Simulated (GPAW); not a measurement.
# CaF2 (Fm-3m): how ε∞ follows the gap

The empty bands of CaF2 (Fm-3m) are shifted up rigidly by Δ, and ε∞ is computed for each shift.

Symmetry: Fm-3m, No. 225, cubic system. Conventional cell: a = 5.462 Å, b = 5.462 Å, c = 5.462 Å, α = 90.00°, β = 90.00°, γ = 90.00°. Around Ca on site a lie 8 F at 2.37 Å. F on site c is surrounded by 4 Ca at 2.37 Å.

Method: GPAW 26.7.0, LDA, RPA, k-mesh 10×10×10, local fields up to 50 eV, Lorentzian half width 0.15 eV.

Launch of the response step: `OMP_NUM_THREADS=1 python df.py`. The series took 92 s in all, its band step included, on 1 thread of Arm Neoverse V1, on a shared host.

```tsv
Δ (eV)	ε∞
0.00	?
0.40	2.225
0.80	2.192
1.20	2.161
1.60	2.132
2.00	2.105
```

With one effective transition at E₀ and fixed dipole strength, ε∞ − 1 = A/(E₀ + Δ), so 1/(ε∞ − 1) is linear in Δ.

Working, on the rows shown:

| x = Δ (eV) | y = 1/(ε∞ − 1) |
| --- | --- |
| 0.4 | 0.816327 |
| 0.8 | 0.838926 |
| 1.2 | 0.861326 |
| 1.6 | 0.883392 |
| 2 | 0.904977 |

Means: x̄ = 1.2, ȳ = 0.86099. Σ(x − x̄)(y − ȳ) = 0.08871, Σ(x − x̄)² = 1.6. Slope = 0.08871 / 1.6 = 0.05544; intercept = ȳ − slope · x̄ = 0.79446. Turned back into ε∞, the line misses the rows shown by at most 0.00046.

Problem. What does the fit predict for the withheld row, and how well does it do?

Solution. At x = 0 the line gives y = 0.79446, that is 2.259. The run gave 2.260, so the extrapolation is off by 0.0013, 0.8 % of the range in the table.

Refitted with all rows, the slope is 0.05573 and the intercept 0.79404. These give E₀ = intercept/slope = 14.2 eV, far above the least direct gap of 7.15 eV: most of the screening comes from transitions well over the edge. Over the first step ε∞ falls by 4 % per eV. Excitons are left out; LDA gaps are as a rule too small. The values come from a sum over the points of one k-mesh and carry its error, which grows as the direct gap shrinks. This version of GPAW has incomplete matrix elements in the optical limit, which can lower ε − 1 by up to a tenth where first-row anions or d states rule.

[Logs are printed without paths, hosts, clocks, repeated set-up lines and the standing remarks that a program may print on its own settings, such as how far it seeks lower states.]
